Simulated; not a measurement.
# Polarisability and absorbance of two-dimensional NiTe2 (model structure)

Aim: how much light one layer of NiTe2 (model structure) absorbs, and at which energies. The structure is a model built here, which may or may not match a known phase.

Main program and level: unnamed code; DFT, PBE, plane-wave PAW, default files, scalar-relativistic, independent-particle optical response without local fields.

## Step 1: The starting structure

The cell holds 3 atoms: 2 Te and 1 Ni. Cell: a = 3.905 Å, b = 3.905 Å, c = 28.865 Å, α = 90.0°, β = 90.0°, γ = 120.0°. All Pt replaced by Ni in a single layer of Te2Pt. Vacuum lies along c. The height across the vacuum is the one that the program set for its solve, not the one typed.

## Step 2: Relaxation

The structure was built or cut out here, so it is relaxed before any spectrum is computed.

This step: DFT, PBE, plane-wave PAW, default files, scalar-relativistic, relaxation.

Contents of input.yaml:

```yaml
crystal:
  lattice:
    - [3.9048835, 0.0, 0.0]
    - [-1.95244175, 3.38172831, 0.0]
    - [0.0, 0.0, 18.6005]
  atoms:
    - { symbol: Te, position: [0.0, 0.0, 0.56807159] }
    - { symbol: Te, position: [0.66666667, 0.33333333, 0.43192841] }
    - { symbol: Ni, position: [0.33333333, 0.66666667, 0.5], spin: 1.0 }
  periodic: [true, true, false]
magnetization:
  spin_polarized: true
kpoints:
  mp_grid: { grid: [8, 8, 1] }
scf:
  occupations: { method: fermi_dirac, width: 0.05 }
hamiltonian:
  xc: pbe
  pseudopotentials: { kind: paw }
output:
  forces: true
  stress: true
relax:
  f_tol: 0.02
  max_steps: 50
  cell: {}
```

The run is started by

```bash
> dft run input.yaml --threads 4 --pin off --max-ram 8192MiB --backend cpu --events-out ev --progress --plain --runs-dir out
```

Numbers of over 12 decimals in the logs are rounded to 6 here.

What it wrote:

```text
Warning: crystal.periodic: the lattice vector that does not repeat stood 0.000° off the slab's normal, 18.601 Å along it as the deck builds it. The run solves the slab on a vector along the normal, 28.865 Å long, with every atom where it was (on the deck's vector they left 16.07 Å outside them, and the widest stretch free of ions among them is 1.27 Å). A fractional position that the run reports is one of the run's ce [...]
crystal.periodic: the lattice vector that does not repeat stood 0.000° off the slab's normal, 18.601 Å along it as the deck builds it. The run solves the slab on a vector along the normal, 28.865 Å long, with every atom where it was (on the deck's vector they left 16.07 Å outside them, and the widest stretch free of ions among them is 1.27 Å). A fractional position that the run reports is one of the run's cell, which [...]
Engine: dft, x86_64-unknown-linux-gnu
Pseudopotentials: kind: paw
Pseudopotential: Te, paw, valence charge 16, recommended cutoff 420 eV (normal), Te.paw
Pseudopotential: Ni, paw, valence charge 18, recommended cutoff 420 eV (normal), Ni.paw
Functional definition: PBE
  parameter kappa = 0.804
  parameter beta = 0.066725
  exchange = pbe_x(kappa = kappa, mu = beta*pi^2/3)
  correlation = pbe_c(beta = beta)
Crystal: 3 atoms, lattice volume = 381.165 Å³
Basis set: ecut = 420 eV, 7549 PW (Γ), exchange–correlation on 54×54×400 points (8 copies of the dense FFT grid, shifted against one another)
Bands: 31, of which v1, the nominal top of the filled ones, is band 25 counted from 1 (24 counted from 0)
Symmetry: 12 space group operations
Space group: P-3m1 (ITA 164), of the structure as read, at distance tolerance 7.3e-5 Å
Magnetic group: BNS 164.85 (UNI 1315), of the structure as read, at distance tolerance 7.3e-5 Å
k-points: 10 of 64
Non-local potential: Te, projectors of the file, l = 0: 2, l = 1: 2, l = 2: 2, l = 3: 2
Non-local potential: Ni, projectors of the file, l = 0: 3, l = 1: 2, l = 2: 3, l = 3: 1
PAW form: soft (Blöchl's): semilocal exchange-correlation on the pseudo side does not see the compensation charge
PAW one-centre angular grid: Te, 590 points (default); XC on 64 Gauss nodes
PAW one-centre angular grid: Ni, 590 points (default); XC on 64 Gauss nodes
Initial density: superposition of atomic densities (neutral atoms: chi_scale 0, normalization atom)
Starting moments: Σ|m| = 1 μB on 1 of 3 sites
Initial wavefunctions: pseudopotential atomic-orbital guess
Functional: x = pbe(κ = 0.804, μ = 0.219515), c = pbe(β = 0.066725)
SCF iter   1: F=—  HF=-19798.091813 eV  |F-HF|=—  |Δ(HF+E_count)|=         —  Δρ=1.91e-2 (↑8.55e-3 ↓1.91e-2)  dr2=1.71e0  dr2_m=4.61e-1  M=0.108 μB ∫|m|=0.820 μB  β_m=0.30  ethr=3.10e-3  ⟨swp⟩=17.0  Hψ=4409  notcnv=0
Mixer restart at iter 1: flushing history
preconditioner: auto → LDOS  [metal: Δε(μ)=0.037 eV  Ē_g=8.212 eV  σ=0.050 eV  W_gap=0.18  n_scr=46 (ndim 8)  ℏωp=8.9 eV  f_vac=0.768  D(μ)=1.39/eV (n_scr^D=6)]
spin=Collinear: LDOS preconditioning applied to the charge; magnetization (m = ρ↑ − ρ↓) channel mixes plain (no charge-response kernel on spin).
SCF iter   2: F=—  HF=-19798.902408 eV  |F-HF|=—  |Δ(HF+E_count)|=   8.11e-1  Δρ=1.37e-2 (↑8.24e-3 ↓1.37e-2)  dr2=5.69e-1  dr2_m=3.28e-1  M=0.064 μB ∫|m|=0.745 μB  β_m=0.64  ethr=3.10e-3  ⟨swp⟩=3.3  Hψ=1102  notcnv=0  defer=6
SCF iter   3: F=—  HF=-19799.966958 eV  |F-HF|=—  |Δ(HF+E_count)|=    1.06e0  Δρ=8.23e-3 (↑1.16e-3 ↓8.23e-3)  dr2=1.61e-1  dr2_m=7.14e-2  M=0.012 μB ∫|m|=0.430 μB  β_m=0.82  ethr=1.14e-3  ⟨swp⟩=5.1  Hψ=1481  notcnv=0  defer=7
SCF iter   4: F=—  HF=-19800.082725 eV  |F-HF|=—  |Δ(HF+E_count)|=         —  Δρ=7.08e-3 (↑7.08e-3 ↓1.25e-3)  dr2=1.15e-1  dr2_m=4.37e-2  M=-0.015 μB ∫|m|=0.161 μB  β_m=0.82  ethr=3.23e-4  ⟨swp⟩=4.2  Hψ=1710  notcnv=0
SCF iter   5: F=—  HF=-19800.064493 eV  |F-HF|=—  |Δ(HF+E_count)|=   1.82e-2  Δρ=1.52e-3 (↑1.31e-3 ↓1.52e-3)  dr2=2.88e-2  dr2_m=3.35e-4  M=-0.009 μB ∫|m|=0.049 μB  β_m=0.72  ethr=2.30e-4  ⟨swp⟩=4.2  Hψ=1497  notcnv=0
SCF iter   6: F=—  HF=-19800.056805 eV  |F-HF|=—  |Δ(HF+E_count)|=   7.69e-3  Δρ=1.22e-3 (↑1.22e-3 ↓7.26e-4)  dr2=9.02e-3  dr2_m=3.86e-4  M=-0.006 μB ∫|m|=0.040 μB  β_m=0.72  ethr=5.76e-5  ⟨swp⟩=3.2  Hψ=1463  notcnv=0
SCF iter   7: F=—  HF=-19800.058443 eV  |F-HF|=—  |Δ(HF+E_count)|=   1.64e-3  Δρ=6.57e-4 (↑6.57e-4 ↓1.76e-4)  dr2=1.61e-3  dr2_m=2.75e-4  M=-0.003 μB ∫|m|=0.022 μB  β_m=0.86  ethr=1.80e-5  ⟨swp⟩=2.5  Hψ=993  notcnv=0
SCF iter   8: F=—  HF=-19800.058955 eV  |F-HF|=—  |Δ(HF+E_count)|=   5.12e-4  Δρ=2.88e-4 (↑2.88e-4 ↓1.67e-4)  dr2=4.80e-4  dr2_m=1.51e-5  M=-0.001 μB ∫|m|=0.005 μB  β_m=0.76  ethr=3.22e-6  ⟨swp⟩=3.5  Hψ=1275  notcnv=0
SCF iter   9: F=—  HF=-19800.058900 eV  |F-HF|=—  |Δ(HF+E_count)|=   5.57e-5  Δρ=2.76e-5 (↑1.44e-5 ↓2.76e-5)  dr2=1.06e-6  dr2_m=1.34e-6  M=-0.000 μB ∫|m|=0.001 μB  β_m=0.79  ethr=9.59e-7  ⟨swp⟩=2.6  Hψ=985  notcnv=0
SCF iter  10: F=—  HF=-19800.058899 eV  |F-HF|=—  |Δ(HF+E_count)|=   7.84e-7  Δρ=9.60e-6 (↑9.60e-6 ↓4.95e-6)  dr2=4.49e-7  dr2_m=3.79e-8  M=-0.000 μB ∫|m|=0.000 μB  β_m=0.89  ethr=2.12e-9  ⟨swp⟩=4.0  Hψ=1551  notcnv=0
SCF iter  11: F=—  HF=-19800.058899 eV  |F-HF|=—  |Δ(HF+E_count)|=   1.61e-7  Δρ=2.40e-6 (↑9.53e-7 ↓2.40e-6)  dr2=1.77e-8  dr2_m=5.65e-9  M=-0.000 μB ∫|m|=0.000 μB  β_m=0.95  ethr=8.98e-10  ⟨swp⟩=3.0  Hψ=1200  notcnv=0
SCF iter  12: F=—  HF=-19800.058899 eV  |F-HF|=—  |Δ(HF+E_count)|=   1.53e-8  Δρ=8.98e-7 (↑8.98e-7 ↓3.57e-7)  dr2=3.03e-9  dr2_m=3.88e-10  M=-0.000 μB ∫|m|=0.000 μB  β_m=0.87  ethr=3.54e-11  ⟨swp⟩=3.9  Hψ=1441  notcnv=0
SCF iter  13: F=-19800.058899 eV  HF=-19800.058899 eV  |F-HF|=2.07e-10  |Δ(HF+E_count)|=   2.95e-9  Δρ=2.50e-7 (↑2.50e-7 ↓1.45e-7)  dr2=3.15e-10  dr2_m=2.06e-11  M=-0.000 μB ∫|m|=0.000 μB  ethr=6.05e-12  ⟨swp⟩=2.5  Hψ=2045  notcnv=0
WARN: the starting moments were not kept: the SCF closed with an absolute magnetisation of 7.4e-6 μB, where they sum to 1 μB in size (1 site). That is at most 0.1 of that sum. Measured as dr2_m measures the in/out step, that magnetisation stands 7.1e-12 eV from none, at or under the dr2_threshold of 1.0e-7 eV: it is no larger than a step whose dr2_m would equal this threshold. The system may hold no moment; this SCF  [...]
SCF 1 converged in 13 iterations: F = -19800.058899 eV  dr2 = 3.15e-10
  greatest PAW one-centre occupation: 1.000 electrons in one spin orbital (limit 2), on the Ni atom at site 2 (counted from 0), in its partial waves of l = 1
[...]
relax step   7: F+E_penalty+E_count = -19800.10597016 eV  Δ(F+E_penalty+E_count) = -1.533e-3 eV  max|allowed force component| = 1.112e-2 eV/Å  Δτ_max = 0.0156 Å  P = -0.148 N/m  Ω = 353.432 Å³  energy of the carried Pulay correction = +1.126e-3 eV  fix = [c, alpha, beta]  reactions: c -0.000 N/m  (13 SCF iters, accepted)
[...]
relax step   8: F+E_penalty+E_count = -19800.10698179 eV  Δ(F+E_penalty+E_count) = -1.012e-3 eV  max|allowed force component| = 2.040e-2 eV/Å  Δτ_max = 0.0227 Å  P = +0.043 N/m  Ω = 348.099 Å³  energy of the carried Pulay correction = +1.352e-3 eV  fix = [c, alpha, beta]  reactions: c +0.000 N/m  (9 SCF iters, dr2 threshold 3.46e-8 eV, accepted)
[...]
relax step   9: F+E_penalty+E_count = -19800.10704906 eV  Δ(F+E_penalty+E_count) = -6.727e-5 eV  max|allowed force component| = 1.017e-2 eV/Å  Δτ_max = 0.0096 Å  P = -0.005 N/m  Ω = 349.945 Å³  energy of the carried Pulay correction = +1.273e-3 eV  fix = [c, alpha, beta]  reactions: c -0.000 N/m  (8 SCF iters, dr2 threshold 2.60e-8 eV, accepted)
Initial wavefunctions: pseudopotential atomic-orbital guess (no wavefunctions were taken with the density)
iter 1 solved again at ethr=4.29e-7 eV; its pass at ethr=3.10e-3 eV (dr2=2.14e-4 eV) is discarded
SCF iter   1: F=—  HF=-19800.105716 eV  |F-HF|=—  |Δ(HF+E_count)|=         —  Δρ=4.52e-5 (↑4.51e-5 ↓4.52e-5)  dr2=2.29e-5  dr2_m=8.60e-12  M=-0.000 μB ∫|m|=0.000 μB  β_m=0.65  ethr=4.29e-7  ⟨swp⟩=6.0  Hψ=6630  notcnv=0
preconditioner: auto → Resta (q_TF=auto, 1.973 Å⁻¹)  ε∞=2.3  [insulator: Δε(μ)=0.216 eV  Ē_g=8.159 eV  σ=0.050 eV  W_gap=0.73  n_scr=36 (ndim 8)  ℏωp=9.3 eV  f_vac=0.761  D(μ)=1.34/eV (n_scr^D=6)  ε∞_Penn≈2.3  vacuum switching on, ρ_ref=4.8e-3 e/Å³]
spin=Collinear: Resta preconditioning applied to the charge; magnetization (m = ρ↑ − ρ↓) channel mixes plain (no charge-response kernel on spin).
SCF iter   2: F=—  HF=-19800.105684 eV  |F-HF|=—  |Δ(HF+E_count)|=   3.16e-5  Δρ=3.00e-5 (↑3.00e-5 ↓3.00e-5)  dr2=9.40e-6  dr2_m=3.21e-12  M=-0.000 μB ∫|m|=0.000 μB  β_m=0.43  ethr=4.57e-8  ⟨swp⟩=3.7  Hψ=1284  notcnv=0
SCF iter   3: F=—  HF=-19800.105688 eV  |F-HF|=—  |Δ(HF+E_count)|=   4.28e-6  Δρ=1.98e-5 (↑1.97e-5 ↓1.98e-5)  dr2=3.04e-6  dr2_m=2.42e-12  M=-0.000 μB ∫|m|=0.000 μB  β_m=0.40  ethr=1.88e-8  ⟨swp⟩=2.9  Hψ=1180  notcnv=0
SCF iter   4: F=—  HF=-19800.105688 eV  |F-HF|=—  |Δ(HF+E_count)|=   1.39e-7  Δρ=3.78e-6 (↑3.78e-6 ↓3.78e-6)  dr2=7.48e-8  dr2_m=1.08e-12  M=-0.000 μB ∫|m|=0.000 μB  β_m=0.47  ethr=6.08e-9  ⟨swp⟩=2.6  Hψ=964  notcnv=0
SCF iter   5: F=—  HF=-19800.105690 eV  |F-HF|=—  |Δ(HF+E_count)|=   1.26e-6  Δρ=3.68e-6 (↑3.68e-6 ↓3.66e-6)  dr2=2.19e-7  dr2_m=4.99e-13  M=-0.000 μB ∫|m|=0.000 μB  β_m=0.47  ethr=1.50e-10  ⟨swp⟩=4.6  Hψ=1570  notcnv=0
SCF iter   6: F=—  HF=-19800.105691 eV  |F-HF|=—  |Δ(HF+E_count)|=   1.39e-6  Δρ=3.59e-6 (↑3.59e-6 ↓3.58e-6)  dr2=1.75e-7  dr2_m=1.35e-13  M=-0.000 μB ∫|m|=0.000 μB  β_m=0.52  ethr=1.50e-10  ⟨swp⟩=2.9  Hψ=1186  notcnv=0
SCF iter   7: F=—  HF=-19800.105692 eV  |F-HF|=—  |Δ(HF+E_count)|=   6.94e-7  Δρ=1.12e-6 (↑1.12e-6 ↓1.12e-6)  dr2=1.45e-8  dr2_m=2.29e-15  M=0.000 μB ∫|m|=0.000 μB  β_m=0.70  ethr=1.50e-10  ⟨swp⟩=3.9  Hψ=1394  notcnv=0
SCF iter   8: F=—  HF=-19800.105692 eV  |F-HF|=—  |Δ(HF+E_count)|=   1.47e-8  Δρ=4.74e-7 (↑4.74e-7 ↓4.73e-7)  dr2=1.96e-9  dr2_m=1.74e-15  M=0.000 μB ∫|m|=0.000 μB  β_m=0.83  ethr=2.90e-11  ⟨swp⟩=3.0  Hψ=1350  notcnv=0
SCF iter   9: F=—  HF=-19800.105692 eV  |F-HF|=—  |Δ(HF+E_count)|=  3.60e-10  Δρ=1.01e-7 (↑1.01e-7 ↓1.01e-7)  dr2=8.28e-11  dr2_m=8.51e-17  M=0.000 μB ∫|m|=0.000 μB  β_m=0.91  ethr=3.92e-12  ⟨swp⟩=2.9  Hψ=941  notcnv=0
SCF iter  10: F=—  HF=-19800.105692 eV  |F-HF|=—  |Δ(HF+E_count)|=  1.96e-10  Δρ=3.94e-8 (↑3.94e-8 ↓3.92e-8)  dr2=1.20e-11  dr2_m=4.18e-17  M=0.000 μB ∫|m|=0.000 μB  β_m=0.87  ethr=1.00e-12  ⟨swp⟩=2.0  Hψ=807  notcnv=0
SCF iter  11: F=-19800.105692 eV  HF=-19800.105692 eV  |F-HF|=1.46e-11  |Δ(HF+E_count)|=  6.55e-11  Δρ=2.68e-8 (↑2.67e-8 ↓2.68e-8)  dr2=1.01e-11  dr2_m=1.31e-17  M=0.000 μB ∫|m|=0.000 μB  ethr=1.00e-12  ⟨swp⟩=7.0  Hψ=3189  notcnv=0
the starting moments were not kept: the SCF closed with an absolute magnetisation of 2.7e-9 μB, where they sum to 1 μB in size (1 site). That is at most 0.1 of that sum. Measured as dr2_m measures the in/out step, that magnetisation stands 8.3e-18 eV from none, at or under the dr2_threshold of 1.9e-11 eV: it is no larger than a step whose dr2_m would equal this threshold.
SCF 10 converged in 11 iterations: F = -19800.105692 eV  dr2 = 1.01e-11
relax step  10: F+E_penalty+E_count = -19800.10569170 eV  Δ(F+E_penalty+E_count) = +1.357e-3 eV  max|allowed force component| = 1.021e-2 eV/Å  Δτ_max = 0.0000 Å  P = -0.004 N/m  Ω = 349.945 Å³  fix = [c, alpha, beta]  reactions: c -0.000 N/m  stress off target by 3.93e-3 N/m on what of the cell is left free  SCF on the basis re-selected at this cell (its energy is not comparable with the rows above)  (11 SCF iters)
basis re-selected at this cell: Δ(F+E_penalty+E_count) = +1.357e-3 eV, ΔP = +0.001 N/m vs the last step (what re-selecting the basis moved, of the pressure what is left beyond the Pulay correction that the steps carried, after the strain that the cell walked since its last selection, with what the two solves' SCF thresholds leave and, on support functions, any second-order correction that the steps lacked; it is no m [...]
SCF converged after 11 iterations
Magnetization: 0.0000 μB (25.0000 up, 25.0000 down)
Absolute magnetization: 0.0000 μB (∫|ρ↑−ρ↓|, with the PAW one-centre terms)
Spin contamination: 0.0000 ħ² per cell (⟨S²⟩ above its minimum at these occupations)
Per-site moments (μB) at R_I (Å): [(-7.321074850014122e-11, 1.061761), (-7.321075426904226e-11, 1.061761), (1.4043706178664206e-9, 1.061761)]
Free energy (F): -19800.105692 eV
Harris-Foulkes:  -19800.105692 eV  (|F-HF|=1.46e-11)
Internal energy: -19800.093775 eV  (E = F + TS)
E sigma→0 (E₀):  -19800.099734 eV
Entropy (-TS):   -0.011916 eV (-3.972 meV/atom)
Fermi energy:    -4.458349 eV
--- Per-component energies (eV) ---
  E_band       = -1657.388272
  E_kinetic    = 644.384579
  E_local      = -115175.557878  (includes V_loc(G=0)·N_el)
  E_nonlocal   = 16.269841
  E_hartree    = 57231.643782
  E_xc         = -332.975888
  E_vxc        = -317.074898  (∫ρ·V_xc dr)
  E_paw        = -10956.357948  (= ΣΔE_a)
  E_vpaw       = -1288.697103  (= ΣTr[D̂ρ^β])
  E_aug_tail   = 0.000112  (compensation charges beyond the density's cutoff)
  E_ewald      = 48772.499626
  E_smearing   = -0.011916  (= −TS)
  E_closure    = 0.000000  (closes the sum)
  Σ components = -19800.105692   (vs F -19800.105692, Δ=0.00e0)
--- Forces (eV/Å), atoms counted from 1 ---
  atom   1  Te    -0.00000000    -0.00000000     0.01021325
  atom   2  Te     0.00000000     0.00000000    -0.01021325
  atom   3  Ni     0.00000000     0.00000000     0.00000000
  max |Σ_I F_I| component: 0.00e0 eV/Å
--- 2D stress c σ (N/m, compression-positive) ---
       -0.003928      -0.000000      -0.000000
       -0.000000      -0.003928       0.000000
       -0.000000       0.000000      -0.000000
  P = ½ c Tr σ = -0.0039 N/m
--- Relaxed structure (9 steps of the walk, 8 accepted, 1 SCFs on fresh bases) ---
  F+E_penalty+E_count = -19800.10569170 eV   max|allowed force component| = 1.021e-2 eV/Å   (the final SCF, on the basis selected at the relaxed cell)
  cell:  # Å, volume = 349.9449 Å³
    - [3.741548, 0.0, 0]
    - [-1.870774, 3.240275, 0]
    - [0, 0, 28.86466243918]
  atoms:
    - { symbol: Te, position: [4.380998739595333e-18, 0, 0.370691] }
    - { symbol: Te, position: [0.666667, 0.333333, 0.273713] }
    - { symbol: Ni, position: [0.333333, 0.666667, 0.322202] }
```

Run time: 38 s. Hardware: 4 threads of Intel Xeon 6975P-C (Granite Rapids), shared host; peak memory 0.91 GiB; 2.2 min of CPU time.

With the open boundary the program solves in a cell lengthened to 28.9 Å along the normal; volumes below are of that cell.

The steps of the relaxation:

```tsv
step	energy less that of the first step (eV)	largest force component (eV/Å)	volume (Å³)
1	0.0000	0.2289	381.17
2	-0.0242	0.3018	367.40
3	-0.0389	0.1193	364.26
4	-0.0438	0.0370	359.14
5	-0.0455	0.0540	355.65
6	0.0627	0.2518	320.63
7	-0.0471	0.0111	353.43
8	-0.0481	0.0204	348.10
9	-0.0481	0.0102	349.94
10*	-0.0468	0.0102	349.94
```

Relaxation steps marked * repeat the geometry before them on a plane-wave basis chosen anew for their cell, so energy and pressure can jump there. Relaxation step 6 was tried and not accepted.

Forces are held to the 12 operations that the run works with; a distortion that breaks them can't arise in this run.

```tsv
cell as run	before	after	change
a (Å)	3.905	3.742	-4.2 %
b (Å)	3.905	3.742	-4.2 %
```

The atoms that moved most (Å, along periodic axes as changes of fractional coordinates times the final cell, across vacuum about the mean position):

```tsv
atom	dx	dy	dz	length
Te2	0.000	0.000	-0.133	0.133
Te1	0.000	0.000	0.133	0.133
```

The relaxed structure:

```xyz
3
Lattice="3.7415 0.0000 0.0000 -1.8708 3.2403 0.0000 0.0000 0.0000 28.8647" Properties=species:S:1:pos:R:3
Te    0.0000    0.0000   10.6999
Te    1.8708    1.0801    7.9006
Ni    0.0000    2.1602    9.3002
```

The relaxation ends with a largest force component of 0.010 eV/Å. No moment survives the cycle: this start ends non-magnetic.

(Part 1 of 2 ends here.)

[Logs are printed without paths, hosts, clocks, repeated set-up lines and the standing remarks that a program may print on its own settings, such as how far it seeks lower states.]

[Hosts, paths, dates, database ids (printed as entryN), source tags and the programs' standing remarks are cut or masked in the printed files.]
